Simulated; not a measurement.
**Mg_i (void) (0) in a 54-atom cell of BP (F-43m)**

Aim: the structure, spin and electronic states of Mg_i (void) in BP (F-43m) with charge 0. The model is a cell of 54 host atoms with 1 Mg put in.

Method: plane-wave PAW DFT, r2SCAN; relaxation and single points of a defect supercell.

### Step 1. Set-up

The cell holds 55 atoms: 27 B, 27 P and 1 Mg. Cell: a = 9.623 Å, b = 9.623 Å, c = 9.623 Å, α = 60.0°, β = 60.0°, γ = 60.0°. It derives from BP (space group F-43m). Nearest the centre at fractional (0.750, 0.083, 0.750): Mg55 at 0.00 Å, B41 at 1.96 Å, B5 at 1.96 Å, B37 at 1.96 Å, B47 at 1.96 Å, P52 at 2.27 Å, P36 at 2.27 Å, P54 at 2.27 Å.

As a file:

```xyz
55
Lattice="0.0000 6.8046 6.8046 6.8046 0.0000 6.8046 6.8046 6.8046 0.0000" Properties=species:S:1:pos:R:3 pbc="T T T"
B     0.0000    0.0000    0.0000
P     3.4023    3.4023    3.4023
B     2.2682    2.2682    0.0000
P     5.6705    5.6705    3.4023
B     4.5364    4.5364    0.0000
P     7.9386    7.9386    3.4023
B     2.2682    0.0000    2.2682
P     5.6705    3.4023    5.6705
B     4.5364    2.2682    2.2682
P     7.9386    5.6705    5.6705
B     6.8046    4.5364    2.2682
P    10.2068    7.9386    5.6705
B     4.5364    0.0000    4.5364
P     7.9386    3.4023    7.9386
B     6.8046    2.2682    4.5364
P    10.2068    5.6705    7.9386
B     9.0727    4.5364    4.5364
P    12.4750    7.9386    7.9386
B     0.0000    2.2682    2.2682
P     3.4023    5.6705    5.6705
B     2.2682    4.5364    2.2682
P     5.6705    7.9386    5.6705
B     4.5364    6.8046    2.2682
P     7.9386   10.2068    5.6705
B     2.2682    2.2682    4.5364
P     5.6705    5.6705    7.9386
B     4.5364    4.5364    4.5364
P     7.9386    7.9386    7.9386
B     6.8046    6.8046    4.5364
P    10.2068   10.2068    7.9386
B     4.5364    2.2682    6.8046
P     7.9386    5.6705   10.2068
B     6.8046    4.5364    6.8046
P    10.2068    7.9386   10.2068
B     9.0727    6.8046    6.8046
P    12.4750   10.2068   10.2068
B     0.0000    4.5364    4.5364
P     3.4023    7.9386    7.9386
B     2.2682    6.8046    4.5364
P     5.6705   10.2068    7.9386
B     4.5364    9.0727    4.5364
P     7.9386   12.4750    7.9386
B     2.2682    4.5364    6.8046
P     5.6705    7.9386   10.2068
B     4.5364    6.8046    6.8046
P     7.9386   10.2068   10.2068
B     6.8046    9.0727    6.8046
P    10.2068   12.4750   10.2068
B     4.5364    4.5364    9.0727
P     7.9386    7.9386   12.4750
B     6.8046    6.8046    9.0727
P    10.2068   10.2068   12.4750
B     9.0727    9.0727    9.0727
P    12.4750   12.4750   12.4750
Mg    5.6705   10.2068    5.6705
```

Screening for the image-charge correction: ε∞ = 9.31, ε0 = 9.42, computed on the host (DFPT, PBEsol, on the r2SCAN cell), and a cell off the functional's own equilibrium shifts the ionic part.

The cell's shortest repeat is 9.6 Å.

Spin is on, and the cell's moment is fixed at 2 μB.

### Step 2. Relaxation, r2SCAN

Each atom starts 0.05 Å or so off its site in a random direction: a symmetric start keeps its symmetry, and would miss off-centre moves and Jahn–Teller distortions. Forces are taken on a 2×2×2 shifted mesh. The moment is locked at 2 μB to get this spin state; other moments, where tried, are runs of their own.

Input file q0_M2.relax/input.yaml:

```yaml
crystal:
  lattice:
    - [0.0, 2.26818541, 2.26818541]
    - [2.26818541, 0.0, 2.26818541]
    - [2.26818541, 2.26818541, 0.0]
  atoms:
    - { symbol: B, position: [0.0, 0.0, 0.0] }
    - { symbol: P, position: [0.75, 0.75, 0.75] }
  supercell: [3, 3, 3]
  defects: [{ interstitial: { symbol: Mg, position: [0.75, 0.083333, 0.75] } }]
basis:
  ecutwfc: 500
  xc_grid: 2
hamiltonian:
  xc: r2scan
  pseudopotentials: { kind: paw, paw: { folder: soft_1 } }
kpoints:
  mp_grid: { grid: [2, 2, 2], shift: [0.5, 0.5, 0.5] }
magnetization:
  spin_polarized: true
  initial_magnetization: 2
  spin_locking: { lock_magnetization: hard }
scf:
  occupations: { method: fixed }
  max_iter: 100
output:
  forces: true
  charged_corrections: { epsilon: 9.31, static_epsilon: 9.42 }
relax:
  f_tol: 0.02
  max_steps: 80
  random_displacement: { amplitude: 0.05, seed: 6785 }
checkpoint:
  write: "../q0_M2.relax.run"
  compress: false
  write_wavefunctions: true
  write_every: 100000
```

The run is started by

```sh
> dft run input.yaml --threads 4 --pin off --max-ram 7536MiB --backend cpu --events-out ev --progress --plain --runs-dir out
```

Numbers of over 12 decimals in the logs are rounded to 6 here.

Output:

```text
[... repeated set-up lines and file paths are left out, and long positions are rounded to six places ...]
Warning: This run holds its total moment fixed (magnetization.spin_locking.lock_magnetization: hard) and mixes its density by anderson or broyden (scf.mixing.algorithm, typed or taken by auto). [...]
Engine: dft, aarch64-unknown-linux-gnu
Pseudopotentials: kind: paw
Pseudopotential: B, paw, valence charge 3, recommended cutoff 500 eV (meta_gga), soft_1/B.paw
Pseudopotential: P, paw, valence charge 5, recommended cutoff 500 eV (meta_gga), soft_1/P.paw
Pseudopotential: Mg, paw, valence charge 10, recommended cutoff 500 eV (meta_gga), soft_1/Mg.paw
Functional definition: r2SCAN
  parameter k0 = 0.174
  parameter k1 = 0.065
  parameter a1 = 4.9479
  exchange = r2scan_x(k0 = k0, k1 = k1, a1 = a1)
  correlation = r2scan_c
Crystal: 55 atoms, lattice volume = 630.129 Å³
Basis set: ecut = 500 eV, 16049 PW (Γ), exchange–correlation on 144×144×144 points (8 copies of the dense FFT grid, shifted against one another)
Bands: 169, of which v1, the nominal top of the filled ones, is band 113 counted from 1 (112 counted from 0)
Symmetry: 1 space group operations
k-points: 4 of 8 (time reversal used)
Non-local potential: B, projectors of the file, l = 0: 2, l = 1: 2, l = 2: 1
Non-local potential: P, projectors of the file, l = 0: 2, l = 1: 2, l = 2: 1
Non-local potential: Mg, projectors of the file, l = 0: 3, l = 1: 2, l = 2: 1
PAW form: soft (Blöchl's): semilocal exchange-correlation on the pseudo side does not see the compensation charge
PAW frozen core: B, regenerated for the run's functional (the file was generated under x = pbe(κ = 0.804, μ = 0.219515), c = pbe(β = 0.066725))
PAW frozen core: P, regenerated for the run's functional (the file was generated under x = pbe(κ = 0.804, μ = 0.219515), c = pbe(β = 0.066725))
PAW frozen core: Mg, regenerated for the run's functional (the file was generated under x = pbe(κ = 0.804, μ = 0.219515), c = pbe(β = 0.066725))
PAW one-centre angular grid: B, 302 points (default); XC on 223 of its mesh's 2233 points in the sphere
PAW one-centre angular grid: P, 302 points (default); XC on 160 Gauss nodes
PAW one-centre angular grid: Mg, 302 points (default); XC on 224 Gauss nodes
Initial density: superposition of atomic densities (chi_scale 0.1, normalization cell, long waves kept (reshape's long-wave potential 0.14 eV rms))
Starting moments: Σ|m| = 2 μB on 55 of 55 sites
Initial wavefunctions: pseudopotential atomic-orbital guess
Functional: x = r2scan, c = r2scan; τ floored in thin density (d = 2e-4 eV/Å³)
SCF iter   1: F=—  HF=-26679.114820 eV  |F-HF|=—  |Δ(HF+E_count)|=         —  Δρ=4.36e-2 (↑4.28e-2 ↓4.36e-2)  dr2=5.73e1  dr2_τ=1.48e0  dr2_m=2.15e-2  M=2.000 μB ∫|m|=2.000 μB  β_m=1.20  ethr=3.10e-3  ⟨swp⟩=7.5  Hψ=5236  notcnv=0  defer=423
preconditioner: auto → Resta (q_TF=auto, 2.300 Å⁻¹)  ε∞=4.5  [insulator: Δε(μ)=0.061 eV  Ē_g=11.693 eV  n_scr=136 (ndim 8)  ℏωp=21.8 eV  f_vac=0.000  ε∞_Penn≈4.5]
spin=Collinear: Resta preconditioning applied to the charge; magnetization (m = ρ↑ − ρ↓) channel mixes plain (no charge-response kernel on spin).
SCF iter   2: F=—  HF=-26671.298210 eV  |F-HF|=—  |Δ(HF+E_count)|=    7.82e0  Δρ=2.99e-2 (↑2.97e-2 ↓2.99e-2)  dr2=2.51e1  dr2_τ=4.80e-2  dr2_m=1.04e-3  M=2.000 μB ∫|m|=2.010 μB  β_m=1.20  ethr=3.10e-3  ⟨swp⟩=3.0  Hψ=2222  notcnv=0  defer=428  κ⁻¹=1.0e0(r=1)
SCF iter   3: F=—  HF=-26667.300373 eV  |F-HF|=—  |Δ(HF+E_count)|=    4.00e0  Δρ=1.06e-2 (↑1.06e-2 ↓1.05e-2)  dr2=2.65e0  dr2_τ=1.06e-2  dr2_m=2.14e-3  M=2.000 μB ∫|m|=2.033 μB  β_m=1.20  ethr=3.10e-3  ⟨swp⟩=4.0  Hψ=1996  notcnv=0  defer=419  κ⁻¹=5.4e-2(r=2)
SCF iter   4: F=—  HF=-26667.218165 eV  |F-HF|=—  |Δ(HF+E_count)|=   8.22e-2  Δρ=5.76e-3 (↑5.76e-3 ↓5.74e-3)  dr2=9.24e-1  dr2_τ=2.83e-3  dr2_m=1.78e-4  M=2.000 μB ∫|m|=2.017 μB  β_m=1.20  ethr=1.17e-3  ⟨swp⟩=2.8  Hψ=1772  notcnv=0  defer=423  κ⁻¹=6.9e-3(r=3)
SCF iter   5: F=—  HF=-26667.177292 eV  |F-HF|=—  |Δ(HF+E_count)|=   4.09e-2  Δρ=1.19e-3 (↑1.19e-3 ↓1.10e-3)  dr2=5.81e-2  dr2_τ=5.51e-4  dr2_m=7.75e-4  M=2.000 μB ∫|m|=2.011 μB  β_m=1.20  ethr=4.09e-4  ⟨swp⟩=3.9  Hψ=2170  notcnv=0  defer=430  κ⁻¹=2.8e-4(r=4)
SCF iter   6: F=—  HF=-26667.175223 eV  |F-HF|=—  |Δ(HF+E_count)|=   2.07e-3  Δρ=8.81e-4 (↑8.65e-4 ↓8.81e-4)  dr2=1.78e-2  dr2_τ=2.17e-4  dr2_m=4.91e-5  M=2.000 μB ∫|m|=2.014 μB  β_m=1.20  ethr=2.57e-5  ⟨swp⟩=3.2  Hψ=1652  notcnv=0  defer=432  κ⁻¹=1.8e-4(r=5)
SCF iter   7: F=—  HF=-26667.179265 eV  |F-HF|=—  |Δ(HF+E_count)|=   4.04e-3  Δρ=3.58e-4 (↑3.58e-4 ↓3.51e-4)  dr2=1.67e-3  dr2_τ=3.97e-5  dr2_m=5.43e-5  M=2.000 μB ∫|m|=2.018 μB  β_m=1.20  ethr=7.88e-6  ⟨swp⟩=3.2  Hψ=1877  notcnv=0  defer=432  κ⁻¹=2.4e-5(r=6)
SCF iter   8: F=—  HF=-26667.179905 eV  |F-HF|=—  |Δ(HF+E_count)|=   6.40e-4  Δρ=2.36e-4 (↑2.32e-4 ↓2.36e-4)  dr2=6.58e-4  dr2_τ=1.62e-5  dr2_m=5.53e-6  M=2.000 μB ∫|m|=2.016 μB  β_m=1.20  ethr=7.37e-7  ⟨swp⟩=2.0  Hψ=2099  notcnv=0  defer=432  κ⁻¹=9.4e-6(r=7)
SCF iter   9: F=—  HF=-26667.180371 eV  |F-HF|=—  |Δ(HF+E_count)|=   4.67e-4  Δρ=7.29e-5 (↑7.29e-5 ↓7.11e-5)  dr2=1.41e-4  dr2_τ=7.25e-7  dr2_m=2.05e-6  M=2.000 μB ∫|m|=2.015 μB  β_m=1.20  ethr=2.91e-7  ⟨swp⟩=2.0  Hψ=1840  notcnv=0  defer=432  κ⁻¹=1.8e-6(r=8)
SCF iter  10: F=—  HF=-26667.180393 eV  |F-HF|=—  |Δ(HF+E_count)|=   2.16e-5  Δρ=2.05e-5 (↑1.73e-5 ↓2.05e-5)  dr2=8.45e-6  dr2_τ=1.06e-7  dr2_m=2.10e-7  M=2.000 μB ∫|m|=2.015 μB  β_m=1.20  ethr=4.42e-9  ⟨swp⟩=3.8  Hψ=4682  notcnv=0  κ⁻¹=6.5e-7(r=8)
SCF iter  11: F=—  HF=-26667.180394 eV  |F-HF|=—  |Δ(HF+E_count)|=   7.71e-7  Δρ=8.26e-6 (↑7.13e-6 ↓8.26e-6)  dr2=1.57e-6  dr2_τ=5.18e-8  dr2_m=3.53e-8  M=2.000 μB ∫|m|=2.016 μB  β_m=1.20  ethr=3.74e-9  ⟨swp⟩=4.5  Hψ=3586  notcnv=0  κ⁻¹=8.9e-7(r=8)
SCF iter  12: F=-26667.180393 eV  HF=-26667.180393 eV  |F-HF|=2.53e-7  |Δ(HF+E_count)|=   4.53e-7  Δρ=3.70e-6 (↑3.70e-6 ↓3.64e-6)  dr2=2.98e-7  dr2_τ=1.66e-8  dr2_m=3.99e-9  M=2.000 μB ∫|m|=2.016 μB  ethr=6.93e-10  ⟨swp⟩=3.5  Hψ=3168  notcnv=0
SCF 1 converged in 12 iterations: F = -26667.180393 eV  dr2 = 2.98e-7
  greatest PAW one-centre occupation: 1.000 electrons in one spin orbital (limit 2), on the Mg atom at site 54 (counted from 0), in its partial waves of l = 0
relax step   1: F+E_penalty+E_count = -26667.18039307 eV  Δ(F+E_penalty+E_count) = +0.000e0 eV  max|allowed force component| = 4.173e0 eV/Å  Δτ_max = 0.0000 Å  (12 SCF iters, dr2 threshold 1.00e-5 eV, accepted)
[... the SCF cycles and remarks between the steps are left out from here to the last step ...]
[...]
relax step   7: F+E_penalty+E_count = -26670.17219924 eV  Δ(F+E_penalty+E_count) = -5.060e-4 eV  max|allowed force component| = 2.462e-2 eV/Å  Δτ_max = 0.0062 Å  (10 SCF iters, accepted)
relax step   8: F+E_penalty+E_count = -26670.17238787 eV  Δ(F+E_penalty+E_count) = -1.886e-4 eV  max|allowed force component| = 2.988e-2 eV/Å  Δτ_max = 0.0089 Å  (9 SCF iters, accepted)
relax step   9: F+E_penalty+E_count = -26670.17257343 eV  Δ(F+E_penalty+E_count) = -1.856e-4 eV  max|allowed force component| = 1.207e-2 eV/Å  Δτ_max = 0.0028 Å  (7 SCF iters, dr2 threshold 8.93e-7 eV, accepted)
relax step  10: F+E_penalty+E_count = -26670.17257344 eV  Δ(F+E_penalty+E_count) = -4.697e-9 eV  max|allowed force component| = 1.207e-2 eV/Å  Δτ_max = 0.0000 Å  (2 SCF iters, accepted)
SCF iter   1: F=—  HF=-26670.172806 eV  |F-HF|=—  |Δ(HF+E_count)|=         —  Δρ=2.37e-5 (↑2.37e-5 ↓2.19e-5)  dr2=1.77e-5  dr2_τ=1.82e-6  dr2_m=2.79e-7  M=2.000 μB ∫|m|=2.017 μB  β_m=1.20  ethr=8.23e-8  ⟨swp⟩=4.5  Hψ=2655  notcnv=0  defer=432
SCF iter   2: F=—  HF=-26670.172598 eV  |F-HF|=—  |Δ(HF+E_count)|=   2.08e-4  Δρ=1.60e-5 (↑1.60e-5 ↓1.58e-5)  dr2=8.27e-6  dr2_τ=1.14e-8  dr2_m=1.44e-8  M=2.000 μB ∫|m|=2.017 μB  β_m=1.20  ethr=7.85e-9  ⟨swp⟩=2.2  Hψ=2173  notcnv=0  defer=417  κ⁻¹=1.0e0(r=1)
SCF iter   3: F=—  HF=-26670.172597 eV  |F-HF|=—  |Δ(HF+E_count)|=   1.32e-6  Δρ=7.42e-6 (↑7.15e-6 ↓7.42e-6)  dr2=1.08e-6  dr2_τ=3.90e-9  dr2_m=7.55e-9  M=2.000 μB ∫|m|=2.017 μB  β_m=1.20  ethr=3.66e-9  ⟨swp⟩=2.0  Hψ=1478  notcnv=0  defer=417  κ⁻¹=1.8e-1(r=2)
SCF iter   4: F=—  HF=-26670.172597 eV  |F-HF|=—  |Δ(HF+E_count)|=   1.65e-9  Δρ=3.51e-6 (↑3.51e-6 ↓3.47e-6)  dr2=2.64e-7  dr2_τ=6.56e-10  dr2_m=2.25e-9  M=2.000 μB ∫|m|=2.017 μB  β_m=1.20  ethr=4.80e-10  ⟨swp⟩=2.5  Hψ=1614  notcnv=0  defer=417  κ⁻¹=9.2e-3(r=3)
SCF iter   5: F=—  HF=-26670.172597 eV  |F-HF|=—  |Δ(HF+E_count)|=   9.15e-9  Δρ=1.36e-6 (↑1.34e-6 ↓1.36e-6)  dr2=2.42e-8  dr2_τ=1.16e-10  dr2_m=1.84e-9  M=2.000 μB ∫|m|=2.017 μB  β_m=1.20  ethr=4.42e-11  ⟨swp⟩=4.9  Hψ=3856  notcnv=0  κ⁻¹=1.9e-3(r=4)
SCF iter   6: F=-26670.172597 eV  HF=-26670.172597 eV  |F-HF|=8.84e-10  |Δ(HF+E_count)|=   1.40e-8  Δρ=5.69e-7 (↑5.69e-7 ↓5.59e-7)  dr2=6.08e-9  dr2_τ=2.12e-11  dr2_m=2.24e-10  M=2.000 μB ∫|m|=2.017 μB  ethr=1.07e-11  ⟨swp⟩=3.9  Hψ=3196  notcnv=0
SCF 11 converged in 6 iterations: F = -26670.172597 eV  dr2 = 6.08e-9
relax step  11: F+E_penalty+E_count = -26670.17259668 eV  Δ(F+E_penalty+E_count) = -2.324e-5 eV  max|allowed force component| = 9.940e-3 eV/Å  Δτ_max = 0.0012 Å  (6 SCF iters, accepted)
NSCF: frozen V_eff on 4 k-points
the band table was solved once a step of the walk had ended and its energy, with any forces and stress, was formed, with the checks that follow a solve (8113 applications of the Hamiltonian). They found nothing against the state; [...]
iter 1 solved again at ethr=2.70e-12 eV; its pass at ethr=3.10e-3 eV (dr2=6.10e-9 eV) is discarded
SCF iter   1: F=—  HF=-26670.172597 eV  |F-HF|=—  |Δ(HF+E_count)|=         —  Δρ=5.70e-7 (↑5.70e-7 ↓5.60e-7)  dr2=6.10e-9  dr2_τ=2.13e-11  dr2_m=2.25e-10  M=2.000 μB ∫|m|=2.017 μB  β_m=1.20  ethr=2.70e-12  ⟨swp⟩=1.0  Hψ=3776  notcnv=0
SCF iter   2: F=-26670.172597 eV  HF=-26670.172597 eV  |F-HF|=5.24e-10  |Δ(HF+E_count)|=   1.48e-9  Δρ=4.23e-7 (↑4.23e-7 ↓4.01e-7)  dr2=3.50e-9  dr2_τ=6.93e-12  dr2_m=2.62e-11  M=2.000 μB ∫|m|=2.017 μB  ethr=2.70e-12  ⟨swp⟩=2.5  Hψ=2294  notcnv=0
SCF 12 converged in 2 iterations: F = -26670.172597 eV  dr2 = 3.50e-9
NSCF: frozen V_eff on 4 k-points
the band table was solved once a step of the walk had ended and its energy, with any forces and stress, was formed, with the checks that follow a solve (4886 applications of the Hamiltonian). They found nothing against the state; [...]
SCF converged after 2 iterations
Stability not checked: this state was not tested for a lower state beside it, because the mixer in use, unlike msr1, does not test its closes by its own steps (another_mixer; see scf.mixing.algorithm and scf.lower_state_search)
Magnetization: 2.0000 μB (114.0000 up, 112.0000 down)
Absolute magnetization: 2.0176 μB (∫|ρ↑−ρ↓|, with the PAW one-centre terms)
Spin contamination: 0.0015 ħ² per cell (⟨S²⟩ above its minimum at these occupations)
Per-site moments (μB) at R_I (Å): [(0.00930544, 0.794015), (0.0077693, 0.805834), (0.00798538, 0.796591), [... 52 left out ...]
Free energy (F): -26670.172597 eV
Harris-Foulkes:  -26670.172597 eV  (|F-HF|=5.24e-10)
Internal energy: -26670.172597 eV  (E = F + TS)
E sigma→0 (E₀):  -26670.172597 eV
Fermi energy:    11.450644 (↑ 11.819049, ↓ 9.207790) eV
--- Per-component energies (eV) ---
  E_band       = 232.727012
  E_kinetic    = 3353.622997
  E_local      = -3680.033213  (includes V_loc(G=0)·N_el)
  E_nonlocal   = 1246.123099
  E_hartree    = 1249.384506
  E_xc         = -2775.174176
  E_vxc        = -2992.715667  (∫ρ·V_xc dr)
  E_paw        = -17734.242120  (= ΣΔE_a)
  E_vpaw       = -329.427723  (= ΣTr[D̂ρ^β])
  E_aug_tail   = -0.000008  (compensation charges beyond the density's cutoff)
  E_vtau       = 136.388644  (kinetic-family band-sum trace: ∫τ·v_τ [+ j·A + Jᵃ·Aᵃ] dr)
  E_ewald      = -8326.876793
  E_core_change = -2.976889  (= ΣΔE_core)
  E_smearing   = -0.000000  (= −TS)
  E_closure    = 0.000000  (closes the sum)
  Σ components = -26670.172597   (vs F -26670.172597, Δ=0.00e0)
--- Forces (eV/Å), atoms counted from 1 ---
  atom   1  B     -0.00035637    -0.00041779     0.00099998
  atom   2  P      0.00084433    -0.00035767     0.00001447
  [... 2 atoms left out ...]
  atom   5  B      0.00078642    -0.00049719     0.00025372
  [... 16 atoms left out ...]
  atom  22  P     -0.00023854    -0.00086856    -0.00063159
  [... 1 atom left out ...]
  atom  24  P      0.00008195    -0.00040015     0.00005877
  [... 11 atoms left out ...]
  atom  36  P     -0.00119708    -0.00111076     0.00185118
  atom  37  B      0.00066820    -0.00129691     0.00211045
  [... 3 atoms left out ...]
  atom  41  B     -0.00072772    -0.00110049     0.00135981
  [... 5 atoms left out ...]
  atom  47  B     -0.00104430    -0.00038375     0.00102208
  [... 4 atoms left out ...]
  atom  52  P     -0.00025390    -0.00042059    -0.00021527
  [... 1 atom left out ...]
  atom  54  P     -0.00066375    -0.00079001     0.00085599
  atom  55  Mg     0.00168006     0.00568576    -0.00999793
  max |Σ_I F_I| component: 3.78e-3 eV/Å
--- Band table (eV; the first three rows and the last of 8) ---
  k-point 0 ↑: bands = ["-68.9632", "-34.1069", "-34.1063", "-34.0984", [... 161 left out ...] "15.8800", "16.8626", "16.8720", "16.9304"]
  k-point 1 ↑: bands = ["-68.9632", "-34.1069", "-34.1063", "-34.0984", [... 161 left out ...] "15.9289", "16.0043", "16.0215", "16.0792"]
  [... further k-points left out ...]
--- Relaxed structure (11 steps of the walk, 10 accepted, 0 SCFs on fresh bases) ---
  F+E_penalty+E_count = -26670.17259668 eV   max|allowed force component| = 9.940e-3 eV/Å
  atoms:
    - { symbol: B, position: [0.001656, 0.001323, 0.002207] }
    - { symbol: P, position: [0.250448, 0.250249, 0.251042] }
    [... 2 atoms left out ...]
    - { symbol: B, position: [0.014230, -0.004441, 0.663029] }
    [... 16 atoms left out ...]
    - { symbol: P, position: [0.576123, 0.258003, 0.575783] }
    [... 1 atom left out ...]
    - { symbol: P, position: [0.575594, 0.257958, 0.926913] }
    [... 11 atoms left out ...]
    - { symbol: P, position: [0.575013, 0.908683, 0.922387] }
    - { symbol: B, position: [0.664305, -0.002050, 0.016593] }
    [... 3 atoms left out ...]
    - { symbol: B, position: [0.661323, -0.005007, 0.663093] }
    [... 5 atoms left out ...]
    - { symbol: B, position: [0.661872, 0.347921, 0.663043] }
    [... 4 atoms left out ...]
    - { symbol: P, position: [0.924320, 0.909803, 0.575784] }
    [... 1 atom left out ...]
    - { symbol: P, position: [0.924282, 0.909269, 0.926907] }
    - { symbol: Mg, position: [0.749081, 0.082798, 0.752331] }
```

Elapsed: 11 min, on 4 threads of Arm Neoverse V1, shared host; peak memory 3.7 GiB; 44 min of CPU time.

Step by step:

```csv
step,energy less that of the first step (eV),largest force component (eV/Å)
1,0.0000,4.1725
2,-2.2219,2.0087
3,-2.9835,0.1584
4,-2.9813,0.1630
5,-2.9910,0.0293
6,-2.9913,0.0204
7,-2.9918,0.0246
8,-2.9920,0.0299
9,-2.9922,0.0121
10,-2.9922,0.0121
11,-2.9922,0.0099
```

Relaxation step 4 was tried and not accepted.

The atoms that moved most (Å, from the sites as typed, ahead of the random displacement, the mean shift of all atoms taken out):

```csv
atom,dx,dy,dz,length
B37,0.090,0.091,-0.034,0.132
B41,-0.067,-0.067,-0.074,0.120
P36,-0.024,-0.024,-0.115,0.120
P24,0.115,0.011,-0.002,0.116
P54,0.011,0.115,-0.002,0.116
B47,0.066,-0.063,0.063,0.111
B5,-0.064,0.066,0.063,0.111
P22,-0.005,-0.107,0.002,0.107
```

The largest force component ends at 0.0099 eV/Å, within the tolerance of 0.02 eV/Å. The energy fell by 2.99 eV, counted from the randomly displaced start.

Neighbours of Mg55 at the end:

```csv
atom,distance (Å)
B37,2.077
B41,2.081
B47,2.083
B5,2.083
P36,2.370
P22,2.378
P52,2.379
P24,2.380
P54,2.380
P40,2.384
```

(Continued in part 2 of 2.)

[Logs are printed without paths, hosts, clocks, repeated set-up lines and the standing remarks that a program may print on its own settings, such as how far it seeks lower states.]

[Hosts, paths, dates, database ids (printed as entryN), source tags and the programs' standing remarks are cut or masked in the printed files.]

[A defect's name tells the site on which it was built; relaxed atoms can leave that site.]

[For some hosts the program warned that the k-mesh of the response run may be too coarse for force constants and the static dielectric constant; such warnings are not shown here.]
